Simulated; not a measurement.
**Sb_O (−1) in a 48-atom cell of ThGeO4 (I4_1/amd)**

One charge state (−1) of a substitutional impurity in ThGeO4 (I4_1/amd), run in a cell of 48 host atoms with 1 O taken out and 1 Sb put in.

Program: an electronic-structure code. Level of theory: plane-wave PAW DFT, r2SCAN; relaxation and single points of a defect supercell at fixed charge in a uniform background. Results are calculated unless marked as measured.

## Step 1: Starting point

The cell holds 48 atoms: 8 Th, 8 Ge, 31 O and 1 Sb. Cell: a = 9.781 Å, b = 9.781 Å, c = 10.265 Å, α = 58.3°, β = 58.3°, γ = 63.3°. It derives from ThGeO4 (space group I4_1/amd). Nearest the centre at fractional (0.321, 0.502, 0.498): Sb30 at 0.00 Å, Ge15 at 1.76 Å, Th5 at 2.36 Å, Th2 at 2.50 Å, O19 at 2.64 Å, O41 at 2.78 Å, O47 at 2.98 Å, O34 at 2.98 Å. The cell carries charge −1.

The host's dielectric constants go in as inputs: (3.93, 3.93, 4.27) for the electrons alone, (14.55, 14.55, 13.71) with the ions, from a response run on this crystal (DFPT, PBEsol) at that run's own cell.

The cell's shortest repeat is 9.8 Å.

## Step 2: Relaxing the atoms, r2SCAN

Random displacements of about 0.05 Å break the site symmetry at the start, so that the relaxation can reach a distorted minimum if there is one. Forces are taken at the zone centre alone. The cell holds 1 electron more than the neutral one, with a uniform background that keeps it neutral on the whole.

qm1.relax/input.yaml reads:

```yaml
crystal:
  lattice:
    - [0.0, 7.25863161, 6.55568554]
    - [7.25863161, 0.0, 6.55568554]
    - [7.25863161, 7.25863161, 0.0]
  atoms:
    - { symbol: Th, position: [0.0, 0.0, 0.5] }
    - { symbol: Th, position: [0.25, 0.25, 0.75] }
    - { symbol: Th, position: [0.5, 0.5, 0.0] }
    - { symbol: Th, position: [0.75, 0.75, 0.25] }
    - { symbol: Th, position: [0.125, 0.625, 0.375] }
    - { symbol: Th, position: [0.375, 0.875, 0.625] }
    - { symbol: Th, position: [0.625, 0.125, 0.875] }
    - { symbol: Th, position: [0.875, 0.375, 0.125] }
    - { symbol: Ge, position: [0.125, 0.625, 0.875] }
    - { symbol: Ge, position: [0.375, 0.875, 0.125] }
    - { symbol: Ge, position: [0.625, 0.125, 0.375] }
    - { symbol: Ge, position: [0.875, 0.375, 0.625] }
    - { symbol: Ge, position: [0.0, 0.0, 0.0] }
    - { symbol: Ge, position: [0.25, 0.25, 0.25] }
    - { symbol: Ge, position: [0.5, 0.5, 0.5] }
    - { symbol: Ge, position: [0.75, 0.75, 0.75] }
    - { symbol: O, position: [0.00240016, 0.82064224, 0.17935776] }
    - { symbol: O, position: [0.25240016, 0.07064224, 0.42935776] }
    - { symbol: O, position: [0.50240016, 0.32064224, 0.67935776] }
    - { symbol: O, position: [0.75240016, 0.57064224, 0.92935776] }
    - { symbol: O, position: [0.12740016, 0.44564224, 0.87259984] }
    - { symbol: O, position: [0.37740016, 0.69564224, 0.12259984] }
    - { symbol: O, position: [0.62740016, 0.94564224, 0.37259984] }
    - { symbol: O, position: [0.87740016, 0.19564224, 0.62259984] }
    - { symbol: O, position: [0.19564224, 0.87740016, 0.30435776] }
    - { symbol: O, position: [0.44564224, 0.12740016, 0.55435776] }
    - { symbol: O, position: [0.69564224, 0.37740016, 0.80435776] }
    - { symbol: O, position: [0.94564224, 0.62740016, 0.05435776] }
    - { symbol: O, position: [0.07064224, 0.25240016, 0.24759984] }
    - { symbol: O, position: [0.32064224, 0.50240016, 0.49759984] }
    - { symbol: O, position: [0.57064224, 0.75240016, 0.74759984] }
    - { symbol: O, position: [0.82064224, 0.00240016, 0.99759984] }
    - { symbol: O, position: [0.24759984, 0.42935776, 0.25240016] }
    - { symbol: O, position: [0.49759984, 0.67935776, 0.50240016] }
    - { symbol: O, position: [0.74759984, 0.92935776, 0.75240016] }
    - { symbol: O, position: [0.99759984, 0.17935776, 0.00240016] }
    - { symbol: O, position: [0.12259984, 0.80435776, 0.69564224] }
    - { symbol: O, position: [0.37259984, 0.05435776, 0.94564224] }
    - { symbol: O, position: [0.62259984, 0.30435776, 0.19564224] }
    - { symbol: O, position: [0.87259984, 0.55435776, 0.44564224] }
    - { symbol: O, position: [0.05435776, 0.37259984, 0.62740016] }
    - { symbol: O, position: [0.30435776, 0.62259984, 0.87740016] }
    - { symbol: O, position: [0.55435776, 0.87259984, 0.12740016] }
    - { symbol: O, position: [0.80435776, 0.12259984, 0.37740016] }
    - { symbol: O, position: [0.17935776, 0.99759984, 0.82064224] }
    - { symbol: O, position: [0.42935776, 0.24759984, 0.07064224] }
    - { symbol: O, position: [0.67935776, 0.49759984, 0.32064224] }
    - { symbol: O, position: [0.92935776, 0.74759984, 0.57064224] }
  supercell: [1, 1, 1]
  defects: [{ substitution: { at: 29, symbol: Sb } }]
total_charge: -1
basis:
  ecutwfc: 500
  xc_grid: 2
hamiltonian:
  xc: r2scan
kpoints:
  mp_grid: { grid: [1, 1, 1] }
scf:
  occupations: { method: fixed }
  max_iter: 60
output:
  forces: true
  charged_corrections:
    epsilon: [3.93, 3.93, 4.27]
    static_epsilon: [14.55, 14.55, 13.71]
relax:
  f_tol: 0.02
  max_steps: 80
  random_displacement: { amplitude: 0.05, seed: 8067 }
checkpoint:
  write: "../qm1.relax.run"
  compress: false
  write_wavefunctions: true
  write_every: 100000
```

Run with:

```bash
dft run input.yaml --threads 4 --pin off --max-ram 7536MiB --backend cpu --events-out ev --progress --plain --runs-dir out
```

Numbers of over 12 decimals in the logs are rounded to 6 here.

Output:

```text
[... repeated set-up lines and file paths are left out, and long positions are rounded to six places ...]
Engine: dft, aarch64-unknown-linux-gnu
Pseudopotentials: kind: paw
Pseudopotential: Th, paw, valence charge 12, recommended cutoff 500 eV (meta_gga), Th.paw
Pseudopotential: Ge, paw, valence charge 14, recommended cutoff 500 eV (meta_gga), Ge.paw
Pseudopotential: O, paw, valence charge 6, recommended cutoff 500 eV (meta_gga), O.paw
Pseudopotential: Sb, paw, valence charge 15, recommended cutoff 500 eV (meta_gga), Sb.paw
Functional definition: r2SCAN
  parameter k0 = 0.174
  parameter k1 = 0.065
  parameter a1 = 4.9479
  exchange = r2scan_x(k0 = k0, k1 = k1, a1 = a1)
  correlation = r2scan_c
Crystal: 48 atoms, lattice volume = 690.808 Å³
Basis set: ecut = 500 eV, 17567 PW (Γ), exchange–correlation on 144×144×150 points (8 copies of the dense FFT grid, shifted against one another)
Bands: 253, of which v1, the nominal top of the filled ones, is band 205 counted from 1 (204 counted from 0)
Symmetry: 1 space group operations
k-points: 1
Non-local potential: Th, projectors of the file, l = 0: 3, l = 1: 2, l = 2: 2, l = 3: 3
Non-local potential: Ge, projectors of the file, l = 0: 2, l = 1: 2, l = 2: 3, l = 3: 1
Non-local potential: O, projectors of the file, l = 0: 2, l = 1: 2, l = 2: 1
Non-local potential: Sb, projectors of the file, l = 0: 2, l = 1: 2, l = 2: 2, l = 3: 2
PAW form: soft (Blöchl's): semilocal exchange-correlation on the pseudo side does not see the compensation charge
PAW frozen core: Th, regenerated for the run's functional (the file was generated under x = pbe(κ = 0.804, μ = 0.219515), c = pbe(β = 0.066725))
PAW frozen core: Ge, regenerated for the run's functional (the file was generated under x = pbe(κ = 0.804, μ = 0.219515), c = pbe(β = 0.066725))
PAW frozen core: O, regenerated for the run's functional (the file was generated under x = pbe(κ = 0.804, μ = 0.219515), c = pbe(β = 0.066725))
PAW frozen core: Sb, regenerated for the run's functional (the file was generated under x = pbe(κ = 0.804, μ = 0.219515), c = pbe(β = 0.066725))
PAW one-centre angular grid: Th, 974 points (default); XC on 160 Gauss nodes
PAW one-centre angular grid: Ge, 590 points (default); XC on 160 Gauss nodes
PAW one-centre angular grid: O, 302 points (default); XC on 160 Gauss nodes
PAW one-centre angular grid: Sb, 590 points (default); XC on 160 Gauss nodes
Initial density: superposition of atomic densities (neutral atoms scaled as one to the charged cell's electrons: chi_scale 0, normalization atom), corrected by the library's trained network
Initial wavefunctions: pseudopotential atomic-orbital guess
Functional: x = r2scan, c = r2scan; τ floored in thin density (d = 2e-4 eV/Å³)
SCF iter   1: F=—  HF=-164534.299418 eV  |F-HF|=—  |Δ(HF+E_count)|=         —  Δρ=1.06e-2  dr2=1.42e0  dr2_τ=2.48e0  ethr=1.77e-3  ⟨swp⟩=5.0  Hψ=899  notcnv=0  defer=44
preconditioner: auto → Resta (q_TF=auto, 2.501 Å⁻¹)  ε∞=3.6  [insulator: Δε(μ)=2.757 eV  Ē_g=17.328 eV  n_scr=172 (ndim 8)  ℏωp=27.7 eV  f_vac=0.071  ε∞_Penn≈3.6]
SCF iter   2: F=—  HF=-164535.327835 eV  |F-HF|=—  |Δ(HF+E_count)|=    1.03e0  Δρ=6.28e-3  dr2=3.42e-1  dr2_τ=1.62e-2  ethr=3.47e-4  ⟨swp⟩=4.0  Hψ=416  notcnv=0  defer=46
SCF iter   3: F=—  HF=-164535.263841 eV  |F-HF|=—  |Δ(HF+E_count)|=   6.40e-2  Δρ=1.94e-3  dr2=2.77e-2  dr2_τ=4.29e-3  ethr=8.33e-5  ⟨swp⟩=5.0  Hψ=410  notcnv=0  defer=46
SCF iter   4: F=—  HF=-164535.261666 eV  |F-HF|=—  |Δ(HF+E_count)|=   2.17e-3  Δρ=7.64e-4  dr2=3.43e-3  dr2_τ=4.47e-4  ethr=6.76e-6  ⟨swp⟩=3.0  Hψ=481  notcnv=0  defer=46
SCF iter   5: F=—  HF=-164535.261770 eV  |F-HF|=—  |Δ(HF+E_count)|=   1.04e-4  Δρ=2.63e-4  dr2=4.60e-4  dr2_τ=5.06e-5  ethr=8.36e-7  ⟨swp⟩=2.0  Hψ=355  notcnv=0  defer=46
SCF iter   6: F=—  HF=-164535.261879 eV  |F-HF|=—  |Δ(HF+E_count)|=   1.09e-4  Δρ=9.15e-5  dr2=5.97e-5  dr2_τ=4.38e-6  ethr=1.12e-7  ⟨swp⟩=2.0  Hψ=407  notcnv=0  defer=46
SCF iter   7: F=-164535.261883 eV  HF=-164535.261883 eV  |F-HF|=6.94e-7  |Δ(HF+E_count)|=   4.60e-6  Δρ=2.84e-5  dr2=5.21e-6  dr2_τ=4.60e-7  ethr=2.44e-9  ⟨swp⟩=5.0  Hψ=963  notcnv=0
SCF 1 converged in 7 iterations: F = -164535.261883 eV  dr2 = 5.21e-6
  greatest PAW one-centre occupation: 1.004 electrons in one spin orbital (limit 2), on the Sb atom at site 29 (counted from 0), in its partial waves of l = 2
relax step   1: F+E_penalty+E_count = -164535.26188280 eV  Δ(F+E_penalty+E_count) = +0.000e0 eV  max|allowed force component| = 2.673e1 eV/Å  Δτ_max = 0.0000 Å  (7 SCF iters, dr2 threshold 1.00e-5 eV, accepted)
[... the SCF cycles and remarks between the steps are left out from here to the last step ...]
relax step   2: F+E_penalty+E_count = -164542.98668278 eV  Δ(F+E_penalty+E_count) = -7.725e0 eV  max|allowed force component| = 9.062e0 eV/Å  Δτ_max = 0.1947 Å  (6 SCF iters, dr2 threshold 1.00e-4 eV, accepted)
relax step   3: F+E_penalty+E_count = -164546.46650635 eV  Δ(F+E_penalty+E_count) = -3.480e0 eV  max|allowed force component| = 2.205e0 eV/Å  Δτ_max = 0.1946 Å  (6 SCF iters, dr2 threshold 1.00e-4 eV, accepted)
relax step   4: F+E_penalty+E_count = -164547.64329273 eV  Δ(F+E_penalty+E_count) = -1.177e0 eV  max|allowed force component| = 8.255e-1 eV/Å  Δτ_max = 0.1985 Å  (7 SCF iters, dr2 threshold 1.00e-4 eV, accepted)
relax step   5: F+E_penalty+E_count = -164548.09090240 eV  Δ(F+E_penalty+E_count) = -4.476e-1 eV  max|allowed force component| = 3.962e-1 eV/Å  Δτ_max = 0.1963 Å  (6 SCF iters, dr2 threshold 4.26e-5 eV, accepted)
relax step   6: F+E_penalty+E_count = -164548.28459468 eV  Δ(F+E_penalty+E_count) = -1.937e-1 eV  max|allowed force component| = 3.136e-1 eV/Å  Δτ_max = 0.2000 Å  (6 SCF iters, dr2 threshold 2.20e-5 eV, accepted)
relax step   7: F+E_penalty+E_count = -164548.45364935 eV  Δ(F+E_penalty+E_count) = -1.691e-1 eV  max|allowed force component| = 3.960e-1 eV/Å  Δτ_max = 0.1952 Å  (6 SCF iters, dr2 threshold 2.26e-5 eV, accepted)
relax step   8: F+E_penalty+E_count = -164548.63480892 eV  Δ(F+E_penalty+E_count) = -1.812e-1 eV  max|allowed force component| = 3.817e-1 eV/Å  Δτ_max = 0.1951 Å  (6 SCF iters, dr2 threshold 9.83e-5 eV, accepted)
relax step   9: F+E_penalty+E_count = -164548.83047874 eV  Δ(F+E_penalty+E_count) = -1.957e-1 eV  max|allowed force component| = 3.855e-1 eV/Å  Δτ_max = 0.1958 Å  (7 SCF iters, dr2 threshold 1.00e-4 eV, accepted)
relax step  10: F+E_penalty+E_count = -164549.02272077 eV  Δ(F+E_penalty+E_count) = -1.922e-1 eV  max|allowed force component| = 2.665e-1 eV/Å  Δτ_max = 0.2000 Å  (7 SCF iters, dr2 threshold 1.00e-4 eV, accepted)
relax step  11: F+E_penalty+E_count = -164549.08739914 eV  Δ(F+E_penalty+E_count) = -6.468e-2 eV  max|allowed force component| = 3.546e-1 eV/Å  Δτ_max = 0.1938 Å  (7 SCF iters, dr2 threshold 3.40e-5 eV, accepted)
relax step  12: F+E_penalty+E_count = -164549.20260962 eV  Δ(F+E_penalty+E_count) = -1.152e-1 eV  max|allowed force component| = 3.002e-1 eV/Å  Δτ_max = 0.2000 Å  (7 SCF iters, dr2 threshold 6.01e-5 eV, accepted)
relax step  13: F+E_penalty+E_count = -164549.19909992 eV  Δ(F+E_penalty+E_count) = +3.510e-3 eV  max|allowed force component| = 5.269e-1 eV/Å  Δτ_max = 0.1053 Å  (6 SCF iters, dr2 threshold 6.46e-5 eV, rejected (line search))
relax step  14: F+E_penalty+E_count = -164549.24309789 eV  Δ(F+E_penalty+E_count) = -4.049e-2 eV  max|allowed force component| = 1.650e-1 eV/Å  Δτ_max = 0.0507 Å  (8 SCF iters, accepted)
relax step  15: F+E_penalty+E_count = -164549.24861369 eV  Δ(F+E_penalty+E_count) = -5.516e-3 eV  max|allowed force component| = 1.425e-1 eV/Å  Δτ_max = 0.0327 Å  (6 SCF iters, dr2 threshold 8.21e-6 eV, accepted)
relax step  16: F+E_penalty+E_count = -164549.24866311 eV  Δ(F+E_penalty+E_count) = -4.942e-5 eV  max|allowed force component| = 8.660e-2 eV/Å  Δτ_max = 0.0330 Å  (6 SCF iters, dr2 threshold 6.13e-6 eV, accepted)
relax step  17: F+E_penalty+E_count = -164549.25125697 eV  Δ(F+E_penalty+E_count) = -2.594e-3 eV  max|allowed force component| = 2.635e-2 eV/Å  Δτ_max = 0.0230 Å  (6 SCF iters, dr2 threshold 2.77e-6 eV, accepted)
SCF iter   1: F=—  HF=-164549.250404 eV  |F-HF|=—  |Δ(HF+E_count)|=         —  Δρ=5.99e-4  dr2=1.38e-3  dr2_τ=1.42e-2  ethr=4.61e-6  ⟨swp⟩=5.0  Hψ=511  notcnv=0  defer=46
SCF iter   2: F=—  HF=-164549.251823 eV  |F-HF|=—  |Δ(HF+E_count)|=   1.42e-3  Δρ=3.06e-4  dr2=3.10e-4  dr2_τ=2.39e-5  ethr=3.37e-7  ⟨swp⟩=2.0  Hψ=473  notcnv=0  defer=46
SCF iter   3: F=—  HF=-164549.251870 eV  |F-HF|=—  |Δ(HF+E_count)|=   4.69e-5  Δρ=1.10e-4  dr2=6.01e-5  dr2_τ=1.06e-5  ethr=7.55e-8  ⟨swp⟩=2.0  Hψ=370  notcnv=0  defer=44
SCF iter   4: F=—  HF=-164549.251630 eV  |F-HF|=—  |Δ(HF+E_count)|=   2.40e-4  Δρ=3.46e-5  dr2=5.96e-6  dr2_τ=1.14e-6  ethr=1.46e-8  ⟨swp⟩=2.0  Hψ=343  notcnv=0  defer=44
SCF iter   5: F=—  HF=-164549.251632 eV  |F-HF|=—  |Δ(HF+E_count)|=   2.06e-6  Δρ=1.21e-5  dr2=7.00e-7  dr2_τ=6.29e-8  ethr=1.45e-9  ⟨swp⟩=2.0  Hψ=343  notcnv=0  defer=44
SCF iter   6: F=—  HF=-164549.251632 eV  |F-HF|=—  |Δ(HF+E_count)|=   4.94e-7  Δρ=7.10e-6  dr2=2.89e-7  dr2_τ=4.26e-8  ethr=1.71e-10  ⟨swp⟩=2.0  Hψ=377  notcnv=0  defer=44
SCF iter   7: F=-164549.251632 eV  HF=-164549.251632 eV  |F-HF|=6.49e-9  |Δ(HF+E_count)|=   2.98e-8  Δρ=1.56e-6  dr2=1.29e-8  dr2_τ=1.06e-9  ethr=2.44e-11  ⟨swp⟩=3.0  Hψ=818  notcnv=0
SCF 18 converged in 7 iterations: F = -164549.251632 eV  dr2 = 1.29e-8
relax step  18: F+E_penalty+E_count = -164549.25163225 eV  Δ(F+E_penalty+E_count) = -3.753e-4 eV  max|allowed force component| = 1.216e-2 eV/Å  Δτ_max = 0.0080 Å  (7 SCF iters, accepted)
NSCF: frozen V_eff on 1 k-points
the band table was solved once a step of the walk had ended and its energy, with any forces and stress, was formed, with the checks that follow a solve (1206 applications of the Hamiltonian). They found nothing against the state; [...]
iter 1 solved again at ethr=3.16e-12 eV; its pass at ethr=3.10e-3 eV (dr2=1.29e-8 eV) is discarded
SCF iter   1: F=—  HF=-164549.251632 eV  |F-HF|=—  |Δ(HF+E_count)|=         —  Δρ=1.56e-6  dr2=1.29e-8  dr2_τ=1.07e-9  ethr=3.16e-12  ⟨swp⟩=2.0  Hψ=907  notcnv=0
SCF iter   2: F=-164549.251632 eV  HF=-164549.251632 eV  |F-HF|=3.49e-9  |Δ(HF+E_count)|=   5.30e-9  Δρ=8.90e-7  dr2=4.76e-9  dr2_τ=2.88e-10  ethr=3.16e-12  ⟨swp⟩=3.0  Hψ=584  notcnv=0
SCF 19 converged in 2 iterations: F = -164549.251632 eV  dr2 = 4.76e-9
NSCF: frozen V_eff on 1 k-points
the band table was solved once a step of the walk had ended and its energy, with any forces and stress, was formed, with the checks that follow a solve (794 applications of the Hamiltonian). They found nothing against the state; [...]
SCF converged after 2 iterations
Free energy (F): -164549.251632 eV
Harris-Foulkes:  -164549.251632 eV  (|F-HF|=3.49e-9)
Internal energy: -164549.251632 eV  (E = F + TS)
E sigma→0 (E₀):  -164549.251632 eV
Fermi energy:    9.939022 eV
--- Per-component energies (eV) ---
  E_band       = -1786.427171
  E_kinetic    = 8427.449787
  E_local      = -37515.877261  (includes V_loc(G=0)·N_el)
  E_nonlocal   = 6498.554076
  E_hartree    = 15338.725900
  E_xc         = -5966.078124
  E_vxc        = -5524.775005  (∫ρ·V_xc dr)
  E_paw        = -122483.821121  (= ΣΔE_a)
  E_vpaw       = -4679.482883  (= ΣTr[D̂ρ^β])
  E_aug_tail   = 0.031964  (compensation charges beyond the density's cutoff)
  E_vtau       = 330.220171  (kinetic-family band-sum trace: ∫τ·v_τ [+ j·A + Jᵃ·Aᵃ] dr)
  E_ewald      = -28840.248989
  E_core_change = -7.987864  (= ΣΔE_core)
  E_smearing   = -0.000000  (= −TS)
  E_closure    = 0.000000  (closes the sum)
  E_deformation_potential = -17.583973  (in the stress; not in F)
  Σ components = -164549.251632   (vs F -164549.251632, Δ=0.00e0)
--- Forces (eV/Å), atoms counted from 1 ---
  atom   1  Th    -0.00466491     0.00903479    -0.00262435
  atom   2  Th     0.00573459     0.00225874     0.00261217
  [... 2 atoms left out ...]
  atom   5  Th    -0.00042547    -0.00194947     0.00344462
  [... 9 atoms left out ...]
  atom  15  Ge    -0.00626883     0.01215991     0.01006320
  [... 3 atoms left out ...]
  atom  19  O     -0.00016817    -0.00542206     0.00157271
  [... 1 atom left out ...]
  atom  21  O      0.00194420     0.00157671    -0.00085227
  atom  22  O      0.00021606    -0.00034953    -0.00066963
  [... 7 atoms left out ...]
  atom  30  Sb     0.00494337    -0.00020584    -0.00443689
  [... 3 atoms left out ...]
  atom  34  O     -0.00356549    -0.00047127    -0.00294033
  [... 6 atoms left out ...]
  atom  41  O     -0.00100632    -0.00620851    -0.00082489
  [... 5 atoms left out ...]
  atom  47  O      0.00006674     0.00092820     0.00127265
  [... 1 atom left out ...]
  max |Σ_I F_I| component: 3.66e-4 eV/Å
--- Charged-cell corrections in eV (Makov–Payne, q = -1.000 e, ε = [14.550, 14.550, 13.710]) ---
  F (periodic)     = -164549.251632  (uncorrected; the corrections below are reported, never added to it)
  E_corr1          = +0.164905  (monopole, q²α_M/2ε̄L, of the cell on which ε is isotropic)
  F Makov-Payne    = -164549.086727  (F + E_corr1; no measured alignment; for a localised charge, not one spread in a band: unchecked)
  no potential alignment in this run, which stands beside a crystal: run the host's input off dft write-host-input, and read the two finished runs by dft place-levels (neither reads a slab, a wire or a sheet, whose cell leaves a vacuum)
--- Band table (eV) ---
  k-point 0: bands = ["-29.6192", "-29.6076", "-29.5916", "-29.5413", [... 245 left out ...] "14.4165", "14.4485", "14.4584", "14.4618"]
--- Relaxed structure (18 steps of the walk, 17 accepted, 0 SCFs on fresh bases) ---
  F+E_penalty+E_count = -164549.25163225 eV   max|allowed force component| = 1.216e-2 eV/Å
  atoms:
    - { symbol: Th, position: [0.002953, -0.006759, 0.498555] }
    - { symbol: Th, position: [0.248747, 0.244247, 0.760147] }
    [... 2 atoms left out ...]
    - { symbol: Th, position: [0.112549, 0.627353, 0.354892] }
    [... 9 atoms left out ...]
    - { symbol: Ge, position: [0.532958, 0.494940, 0.520057] }
    [... 3 atoms left out ...]
    - { symbol: O, position: [0.525245, 0.295925, 0.675301] }
    [... 1 atom left out ...]
    - { symbol: O, position: [0.132484, 0.408522, 0.921954] }
    - { symbol: O, position: [0.377787, 0.685968, 0.128978] }
    [... 7 atoms left out ...]
    - { symbol: Sb, position: [0.249980, 0.630850, 0.552741] }
    [... 3 atoms left out ...]
    - { symbol: O, position: [0.574409, 0.650530, 0.527979] }
    [... 6 atoms left out ...]
    - { symbol: O, position: [0.061863, 0.365124, 0.623277] }
    [... 5 atoms left out ...]
    - { symbol: O, position: [0.690376, 0.493872, 0.326753] }
    [... 1 atom left out ...]
```

It took 2.6 min on 4 threads of Arm Neoverse V1, shared host; peak memory 1.3 GiB; 10 min of CPU time.

The steps of the relaxation:

```tsv
step	energy less that of the first step (eV)	largest force component (eV/Å)
1	0.0000	26.7323
2	-7.7248	9.0620
3	-11.2046	2.2048
4	-12.3814	0.8255
5	-12.8290	0.3962
6	-13.0227	0.3136
7	-13.1918	0.3960
8	-13.3729	0.3817
9	-13.5686	0.3855
10	-13.7608	0.2665
11	-13.8255	0.3546
12	-13.9407	0.3002
13	-13.9372	0.5269
14	-13.9812	0.1650
15	-13.9867	0.1425
16	-13.9868	0.0866
17	-13.9894	0.0264
18	-13.9897	0.0122
```

Relaxation step 13 was tried and not accepted.

The atoms that moved most (Å, from the sites as typed, ahead of the random displacement, the mean shift of all atoms taken out):

```tsv
atom	dx	dy	dz	length
Sb30	1.330	-0.117	0.381	1.389
O34	-0.026	0.739	0.316	0.804
O37	0.611	0.026	0.035	0.612
O25	-0.042	-0.580	0.043	0.583
O21	0.087	0.391	-0.208	0.451
Ge15	0.107	0.380	0.185	0.436
O48	-0.081	-0.297	-0.090	0.321
O40	-0.292	0.039	0.012	0.295
```

The largest force component ends at 0.0122 eV/Å, within the tolerance of 0.02 eV/Å. The energy fell by 13.99 eV, counted from the randomly displaced start.

Neighbours of Sb30 at the end:

```tsv
atom	distance (Å)
Ge15	2.393
Ge9	2.738
O37	2.932
Th5	2.985
O48	3.008
O25	3.063
O21	3.072
O34	3.134
```

Among the atoms that came to bonding distance: Sb30–Ge9 2.74 Å (from 3.89).

(Part 1 of 3 ends here.)

[Logs are printed without paths, hosts, clocks, repeated set-up lines and the standing remarks that a program may print on its own settings, such as how far it seeks lower states.]

[Hosts, paths, dates, database ids (printed as entryN), source tags and the programs' standing remarks are cut or masked in the printed files.]

[A defect's name tells the site on which it was built; relaxed atoms can leave that site.]

[For some hosts the program warned that the k-mesh of the response run may be too coarse for force constants and the static dielectric constant; such warnings are not shown here.]
